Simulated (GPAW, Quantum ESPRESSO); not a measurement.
# Near-edge structure at the O K edge of AlHO2 (delta-AlOOH, Pmn2_1), part 4 of 6

Aim: the O K edge of AlHO2 (delta-AlOOH, Pmn2_1) by two routes, a Lanczos recursion (XSpectra) and a sum over empty bands (GPAW), to see which features are robust.

Quantum ESPRESSO 7.5 and GPAW 26.7.0; core-hole supercells, plane-wave PAW LDA.

So far. Step 8 (Spectrum with FCH, O atom 3 (Quantum ESPRESSO)): The hole costs E(hole) − E(ground) = 526.25 eV, and the lowest empty level of the hole cell lies at 11.82 eV, which puts the zero at 538.08 eV. One term is added: -8.83 eV, since the hole is spin-paired here and a spin-polarised one costs that much less in the free atom (computed apart). The photon energy is then 529.25 eV.

## 12. The field without a hole (GPAW)

Level of this step: plane-wave PAW DFT, LDA, self-consistent field (GPAW).

The second program starts from its own ground state, on the same cell and functional.

The input, scf.py:

```python
import numpy as np
from ase import Atoms
from ase.parallel import parprint, paropen
from gpaw import GPAW, PW, FermiDirac, Mixer, MixerDif, setup_paths
from gpaw.test import gen
setup_paths.insert(0, '.')
gen('O', name='nch1s', xcname='LDA', corehole=(1, 0, 0), write_xml=True)
from gpaw.mpi import world
world.barrier()

atoms = Atoms('Al2O4H2',
    cell=[[2.83203, 0, 0],
     [0, 4.22417, 0],
     [0, 0, 4.71247]],
    scaled_positions=[[0.5, 0.2749, 0.5],
     [0, 0.7251, 0],
     [0.5, 0.9992, 0.853],
     [0, 0.0008, 0.353],
     [0.5, 0.4987, 0.156],
     [0, 0.5013, 0.656],
     [0.5, 0.1998, 0.9834],
     [0, 0.8002, 0.4834]],
    pbc=True)
atoms.calc = calc = GPAW(legacy_gpaw=True, mode=PW(500), xc='LDA', setups={2: 'nch1s'},
    kpts={'size': (9, 6, 5), 'gamma': True}, occupations=FermiDirac(0.05),
    charge=0, mixer=Mixer(0.1, 5, 50), maxiter=150,
    convergence={'density': 0.0001}, txt='scf.txt')
energy = atoms.get_potential_energy() + calc.get_reference_energy()
ef = calc.get_fermi_level()
out = dict(energy=energy, fermi=ef, forces=atoms.get_forces().tolist())
parprint(f'all-electron energy {energy:.4f} eV, Fermi level {ef:.4f} eV')
ev = np.array([[calc.get_eigenvalues(k, s) for k in range(len(calc.get_ibz_k_points()))] for s in range(calc.get_number_of_spins())])
out['homo'], out['lumo'], out['counts'] = ev[ev < ef].max(), ev[ev > ef].min(), sorted(set((ev < ef).sum((0, 2)).tolist()))
out['filled'] = (ev[:, 0] < ef).sum(1).tolist()
import json
with paropen('out.json', 'w') as f:
    json.dump(out, f)
```

Command:

```sh
OMP_NUM_THREADS=1 mpirun -n 4 gpaw python scf.py
```

Numbers of over 12 decimals in the logs are rounded to 6 here.

The program printed:

```text
Input parameters:
  convergence: {density: 0.0001}
  kpts: {gamma: True,
         size: (9, 6, 5)}
  maxiter: 150
  mixer: {backend: pulay,
          beta: 0.1,
          method: separate,
          nmaxold: 5,
          weight: 50}
  mode: {ecut: 500.0,
         name: pw}
  occupations: {fixmagmom: False,
                name: fermi-dirac,
                width: 0.05}
  setups: {2: nch1s}

Initialize ...

[...]
--------------------------------
2s(2) :    -0.872866     1.079797
*s    :     0.127134
2p(4) :    -0.337925     0.876472
*p    :     0.662075
*d    :     0.000000
--------------------------------

Diagonalizing with gridspacing h=0.050

state   all-electron     PAW
-------------------------------
2s:      -0.872866    -0.873954
2p:      -0.337925    -0.341740
*d:                    0.050276
*f:                    0.077289
-------------------------------
all-electron energy -21349.4693 eV, Fermi level 6.3629 eV
[key lines of the parts left out:]
Converged after 14 iterations.
Dipole moment: (-0.000000, -0.000000, 1.128190) |e|*Ang
Free energy:    -56.736508
Fermi level: 6.36292
```

The mesh shows a gap of 5.91 eV, so the hole is first treated in a charged cell, without the excited electron.

## 13. Spectrum without a core hole, O atom 3 (GPAW)

This cheap baseline ignores the attraction of the hole: it shows the absorber's empty states as they are in the ground state. The data set with a hole of occupation 0 only carries the core orbital.

The input, xas.py:

```python
import numpy as np
from ase import Atoms
from ase.parallel import parprint, paropen
from gpaw import GPAW, PW, FermiDirac, Mixer, MixerDif, setup_paths
from gpaw.test import gen
setup_paths.insert(0, '.')
gen('O', name='nch1s', xcname='LDA', corehole=(1, 0, 0), write_xml=True)
from gpaw.mpi import world
world.barrier()

atoms = Atoms('Al2O4H2',
    cell=[[2.83203, 0, 0],
     [0, 4.22417, 0],
     [0, 0, 4.71247]],
    scaled_positions=[[0.5, 0.2749, 0.5],
     [0, 0.7251, 0],
     [0.5, 0.9992, 0.853],
     [0, 0.0008, 0.353],
     [0.5, 0.4987, 0.156],
     [0, 0.5013, 0.656],
     [0.5, 0.1998, 0.9834],
     [0, 0.8002, 0.4834]],
    pbc=True)
atoms.calc = calc = GPAW(legacy_gpaw=True, mode=PW(500), xc='LDA', setups={2: 'nch1s'},
    kpts={'size': (9, 6, 5), 'gamma': True}, occupations=FermiDirac(0.02),
    charge=0, mixer=Mixer(0.1, 5, 50), maxiter=150,
    convergence={'density': 0.0001}, txt='scf.txt')
energy = atoms.get_potential_energy() + calc.get_reference_energy()
ef = calc.get_fermi_level()
out = dict(energy=energy, fermi=ef, forces=atoms.get_forces().tolist())
parprint(f'all-electron energy {energy:.4f} eV, Fermi level {ef:.4f} eV')
ev = np.array([[calc.get_eigenvalues(k, s) for k in range(len(calc.get_ibz_k_points()))] for s in range(calc.get_number_of_spins())])
out['homo'], out['lumo'], out['counts'] = ev[ev < ef].max(), ev[ev > ef].min(), sorted(set((ev < ef).sum((0, 2)).tolist()))
out['filled'] = (ev[:, 0] < ef).sum(1).tolist()

from ase.units import Ha
from gpaw.xas import dipole_matrix_elements
nb = int(calc.get_number_of_electrons() / 2) + 37
top = nb
nscf = calc.fixed_density(kpts={'size': (8, 5, 5), 'gamma': True},
    convergence={'eigenstates': 1.0}, txt='nscf.txt')
nscf.diagonalize_full_hamiltonian(nbands=nb)
cell = atoms.cell.array
ops = [cell.T @ U.T @ np.linalg.inv(cell.T) for U in nscf.wfs.kd.symmetry.op_scc]
filled = [16]  # bands filled in the ground state, by spin
E = np.arange(-25, 34, 0.1)
fwhm = np.interp(E, [4, 25], [0.9, 3.5])
Y, X, zero, highest = 0, 0, 1e9, 1e9
for spin in range(nscf.get_number_of_spins()):
    wfs = nscf.wfs
    A = dipole_matrix_elements(wfs.setups[2])
    eps = np.zeros((wfs.kd.nibzkpts, nb))
    d = np.zeros((3, A.shape[1], wfs.kd.nibzkpts, nb), complex)
    for kpt in wfs.kpt_u:
        if kpt.s == spin and 2 in kpt.P_ani:
            eps[kpt.k] = kpt.eps_n * Ha
            d[:, :, kpt.k] = (kpt.weight * wfs.nspins / 2) ** 0.5 * np.inner(A, kpt.P_ani[2])
    world.sum(eps)
    world.sum(d)
    T = np.einsum('amkn,bmkn->abkn', d, d.conj()).real
    T = sum(np.einsum('ai,ijkn,bj->abkn', R, T, R) for R in ops) / len(ops)
    empty = np.ones_like(eps, bool) & (np.arange(nb) >= filled[spin])
    zero, highest = min(zero, eps[empty].min()), min(highest, eps[:, top - 1].min())
    lines = [(eps, T, empty)] if spin == 0 else lines + [(eps, T, empty)]
for eps, T, empty in lines:
    f = np.einsum('aakn->akn', T).reshape(3, -1)
    x = eps.ravel() - zero
    w = np.interp(x, E, fwhm) / 2.35482
    g = np.exp(-0.5 * ((E[:, None] - x) / w) ** 2) / (w * (2 * np.pi) ** 0.5)
    Y = Y + (f * empty.ravel()) @ g.T
    X = X + (f * ~empty.ravel()) @ g.T
out.update(E=E.round(2).tolist(), xas=Y.tolist(), xes=X.tolist(), zero=zero, valid=highest - zero, nk=len(eps), nb=nb)
for i in range(0, len(E), 10):
    parprint(f'{E[i]:7.2f}', *(f'{v:10.3e}' for v in Y[:, i]))
import json
with paropen('out.json', 'w') as f:
    json.dump(out, f)
```

Command:

```sh
OMP_NUM_THREADS=1 mpirun -n 4 gpaw python xas.py
```

The program printed:

```text
Input parameters:
  convergence: {density: 0.0001}
  kpts: {gamma: True,
         size: (9, 6, 5)}
  maxiter: 150
  mixer: {backend: pulay,
          beta: 0.1,
          method: separate,
          nmaxold: 5,
          weight: 50}
  mode: {ecut: 500.0,
         name: pw}
  occupations: {fixmagmom: False,
                name: fermi-dirac,
                width: 0.02}
  setups: {2: nch1s}

Initialize ...

[...]
*p    :     0.662075
*d    :     0.000000
--------------------------------

Diagonalizing with gridspacing h=0.050

state   all-electron     PAW
-------------------------------
2s:      -0.872866    -0.873954
2p:      -0.337925    -0.341740
*d:                    0.050276
*f:                    0.077289
-------------------------------
all-electron energy -21349.4693 eV, Fermi level 6.3129 eV
[...]
32.00  4.953e-05  2.789e-05  3.657e-05
  33.00  3.036e-05  1.691e-05  2.371e-05
[key lines of the parts left out:]
Converged after 14 iterations.
Dipole moment: (-0.000000, -0.000000, 1.128190) |e|*Ang
Free energy:    -56.736508
Fermi level: 6.31292
```

The O K spectrum, O atom 3, no core hole (energy from the lowest empty level; intensity scaled to a mean of 1 over the first 20 eV; polarised curves are means over the symmetry-equivalent atoms):

```csv
E (eV),isotropic,ε ∥ x,ε ∥ y,ε ∥ z
-2.00,0.00,0.00,0.00,0.00
-1.25,0.00,0.00,0.00,0.00
-0.50,0.00,0.00,0.00,0.00
0.25,0.01,0.01,0.01,0.01
1.00,0.06,0.06,0.05,0.06
1.75,0.13,0.14,0.10,0.15
2.50,0.37,0.41,0.28,0.42
3.25,0.87,1.04,0.63,0.93
4.00,1.27,1.52,1.05,1.24
4.75,1.47,1.87,1.40,1.15
5.50,1.42,1.69,1.21,1.36
6.25,1.60,1.53,1.33,1.95
7.00,2.41,2.36,1.94,2.92
7.75,2.97,2.55,3.03,3.32
8.50,3.21,2.03,4.48,3.13
9.25,2.62,1.61,4.18,2.07
10.00,1.73,1.10,2.75,1.34
10.75,1.00,0.64,1.34,1.01
11.50,0.51,0.42,0.49,0.62
12.25,0.35,0.46,0.21,0.38
13.00,0.40,0.67,0.18,0.36
13.75,0.45,0.76,0.21,0.40
14.50,0.45,0.64,0.28,0.45
15.25,0.45,0.48,0.38,0.49
16.00,0.46,0.40,0.47,0.50
16.75,0.47,0.38,0.53,0.49
17.50,0.48,0.39,0.57,0.49
18.25,0.49,0.41,0.57,0.49
19.00,0.50,0.45,0.56,0.49
19.75,0.51,0.49,0.54,0.50
20.50,0.54,0.54,0.54,0.54
21.25,0.58,0.60,0.57,0.56
22.00,0.61,0.65,0.61,0.57
22.75,0.61,0.67,0.61,0.55
23.50,0.57,0.64,0.56,0.50
24.25,0.51,0.58,0.49,0.45
25.00,0.45,0.54,0.42,0.41
25.75,0.43,0.52,0.38,0.40
26.50,0.43,0.53,0.36,0.40
27.25,0.43,0.54,0.35,0.41
28.00,0.44,0.55,0.35,0.42
28.75,0.45,0.57,0.36,0.43
```

Main maxima below 24 eV (height): 8.4 eV (3.22) and 22.4 eV (0.62). 

The same matrix elements for filled bands give the O K emission of O atom 3 (ground-state approximation; energy from the lowest empty level, largest value 1):

```csv
E (eV),emission
-24.00,0.01
-23.25,0.01
-22.50,0.00
-21.75,0.00
-21.00,0.00
-20.25,0.00
-19.50,0.00
-18.75,0.00
-18.00,0.00
-17.25,0.00
-16.50,0.00
-15.75,0.00
-15.00,0.00
-14.25,0.00
-13.50,0.07
-12.75,0.42
-12.00,0.57
-11.25,0.48
-10.50,0.34
-9.75,0.47
-9.00,0.63
-8.25,0.87
-7.50,0.99
-6.75,0.71
-6.00,0.19
-5.25,0.01
-4.50,0.00
-3.75,0.00
-3.00,0.00
-2.25,0.00
-1.50,0.00
-0.75,0.00
0.00,0.00
0.75,0.00
1.50,0.00
2.25,0.00
3.00,0.00
```

Emission maxima: -12.2 eV (0.59) and -7.6 eV (1.00).

## 14. Supercell without a hole, the energy reference (GPAW)

Total energies of two programs can't be mixed, so the cell and mesh of GPAW's hole run get a reference energy of their own.

Edit scf.py of step 12 so:

```diff
@@ -10,17 +10,25 @@
 
-atoms = Atoms('Al2O4H2',
-    cell=[[2.83203, 0, 0],
-     [0, 4.22417, 0],
-     [0, 0, 4.71247]],
-    scaled_positions=[[0.5, 0.2749, 0.5],
-     [0, 0.7251, 0],
-     [0.5, 0.9992, 0.853],
-     [0, 0.0008, 0.353],
-     [0.5, 0.4987, 0.156],
-     [0, 0.5013, 0.656],
-     [0.5, 0.1998, 0.9834],
-     [0, 0.8002, 0.4834]],
+atoms = Atoms('Al4O8H4',
+    cell=[[-2.83203, 4.22417, 0],
+     [-2.83203, -4.22417, 0],
+     [2.83203, 0, 4.71247]],
+    scaled_positions=[[0.13745, 0.86255, 0.5],
+     [0.63745, 0.36255, 0.5],
+     [0.36255, 0.63745, 0],
+     [0.86255, 0.13745, 0],
+     [0.6761, 0.6769, 0.853],
+     [0.1761, 0.1769, 0.853],
+     [0.1769, 0.1761, 0.353],
+     [0.6769, 0.6761, 0.353],
+     [0.07735, 0.57865, 0.156],
+     [0.57735, 0.07865, 0.156],
+     [0.57865, 0.07735, 0.656],
+     [0.07865, 0.57735, 0.656],
+     [0.3416, 0.1418, 0.9834],
+     [0.8416, 0.6418, 0.9834],
+     [0.6418, 0.8416, 0.4834],
+     [0.1418, 0.3416, 0.4834]],
     pbc=True)
-atoms.calc = calc = GPAW(legacy_gpaw=True, mode=PW(500), xc='LDA', setups={2: 'nch1s'},
-    kpts={'size': (9, 6, 5), 'gamma': True}, occupations=FermiDirac(0.05),
+atoms.calc = calc = GPAW(legacy_gpaw=True, mode=PW(500), xc='LDA', setups={4: 'nch1s'},
+    kpts={'size': (4, 4, 4), 'gamma': True}, occupations=FermiDirac(0.02),
     charge=0, mixer=Mixer(0.1, 5, 50), maxiter=150,
```

Command:

```sh
OMP_NUM_THREADS=1 mpirun -n 4 gpaw python scf.py
```

The program printed:

```text
Input parameters:
  convergence: {density: 0.0001}
  kpts: {gamma: True,
         size: (4, 4, 4)}
  maxiter: 150
  mixer: {backend: pulay,
          beta: 0.1,
          method: separate,
          nmaxold: 5,
          weight: 50}
  mode: {ecut: 500.0,
         name: pw}
  occupations: {fixmagmom: False,
                name: fermi-dirac,
                width: 0.02}
  setups: {4: nch1s}

Initialize ...

[...]
--------------------------------
2s(2) :    -0.872866     1.079797
*s    :     0.127134
2p(4) :    -0.337925     0.876472
*p    :     0.662075
*d    :     0.000000
--------------------------------

Diagonalizing with gridspacing h=0.050

state   all-electron     PAW
-------------------------------
2s:      -0.872866    -0.873954
2p:      -0.337925    -0.341740
*d:                    0.050276
*f:                    0.077289
-------------------------------
all-electron energy -42698.9330 eV, Fermi level 6.3130 eV
[key lines of the parts left out:]
Converged after 16 iterations.
Dipole moment: (14.645105, -0.000001, 2.256031) |e|*Ang
Free energy:   -113.467416
Fermi level: 6.31298
```

Reference energy: -42698.933 eV with the cores included.

(Continued in part 5 of 6.)

[Banner, clock and machine lines of the logs are left out without a mark of their own.]

[Logs are printed without paths, hosts, clocks, repeated set-up lines and the standing remarks that a program may print on its own settings, such as how far it seeks lower states.]

[Hosts, paths, dates, database ids (printed as entryN), source tags and the programs' standing remarks are cut or masked in the printed files.]

[Lists of maxima count a maximum above −3 eV only where it reaches 4 % of the highest in the window and stands out from its surroundings by 2 % of it (1.5 % where it reaches 55 %); shoulders and weaker maxima are passed over, and of the rest the first, up to two pre-edge ones and the few strongest are named.]
